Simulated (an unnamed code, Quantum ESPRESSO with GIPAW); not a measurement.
# NaOH: telling polymorphs apart by 17O NMR

All values are calculated: GIPAW with PBE, plane-wave PAW files from pslibrary 1.0.0 recipes, without spin-orbit coupling and without the macroscopic shape term, which differs by a few ppm between crystals (Quantum ESPRESSO with GIPAW, a patched development version); field gradients by the unnamed code, PAW set soft_2.

Some cells are computed entries of the Materials Project and may be hypothetical forms.

2 structures of NaOH from crystal databases, some of which may be hypothetical or stable only far from ambient conditions:

```csv
form,space group,atoms in the primitive cell,its edges (Å),geometry,O sites
A,P2_1/m,6,"3.35, 3.44, 5.86",atoms relaxed,hydroxyl; 6 neighbours (2 atoms)
B,R3m,3,"3.36, 3.36, 3.36",atoms relaxed,hydroxyl; 7 neighbours (1 atom)
```

One of them gives these 17O lines:

```csv
σ_iso (ppm),relative area,span (ppm),|C_Q| (MHz),η_Q
258.9,1,38.7,8.66,0.00
```

Simulated spectrum: 17O static powder, 14.1 T (81.4 MHz), central transition to second order, lines broadened by 7.5 ppm; the axis counts ppm from the isotropic position of the most shielded site, as −Δσ; rigid lattice, with dipolar and J couplings and satellite transitions left out.

offset (ppm), intensity and a bar:
```
      185       0.00 
      171       0.00 
      156       0.01 
      142       0.42 #############
      137       0.71 #####################
      128       0.41 ############
      114       0.27 ########
      100       0.22 #######
       86       0.19 ######
       72       0.17 #####
       57       0.16 #####
       44       0.15 #####
       30       0.14 ####
       15       0.14 ####
        1       0.13 ####
      -13       0.13 ####
      -27       0.16 #####
      -41       0.18 #####
      -55       0.18 #####
      -69       0.18 #####
      -84       0.19 ######
      -97       0.19 ######
     -111       0.20 ######
     -126       0.21 ######
     -140       0.22 ######
     -154       0.23 #######
     -168       0.25 #######
     -182       0.28 ########
     -196       0.32 #########
     -210       0.39 ############
     -225       0.61 ##################
     -232       1.00 ##############################
     -238       0.43 #############
     -252       0.01 
     -267       0.00 
     -280       0.00
```

Most prominent maxima (ppm: height): 137: 0.71, -232: 1.00.

**Question.** Which form is it?

Form B (R3m). The calculated lines of all forms:

```csv
form,σ_iso (ppm),relative area,span (ppm),|C_Q| (MHz),η_Q
A,270.5,1,52.9,9.06,0.06
B,258.9,1,38.7,8.66,0.00
```

What tells it apart: from A, the span (39 against 53 ppm).

Wall times in the study that this comes from, which may hold more runs than are used here (NaHO), on shared hosts:

| program | run | level | atoms | k-mesh | cutoff | hardware | wall time |
| --- | --- | --- | --- | --- | --- | --- | --- |
| unnamed code | SCF and fields at the nuclei | PBE | 3 | 6×6×6 | 420 eV | 2 threads of Arm Neoverse N1 | 1.4 s |
| unnamed code | SCF and fields at the nuclei | PBE | 6 | 5×5×3 | 420 eV | 2 threads of Arm Neoverse V2 | 0.95 s |

Each time is that of one step. Some steps read the files of earlier runs, which need not all be listed here.

[Logs are printed without paths, hosts, clocks, repeated set-up lines and the standing remarks that a program may print on its own settings, such as how far it seeks lower states.]

[Hosts, paths, dates, database ids (printed as entryN), source tags and the programs' standing remarks are cut or masked in the printed files.]

[This study's Quantum ESPRESSO runs used a patched development version (8.0dev).]
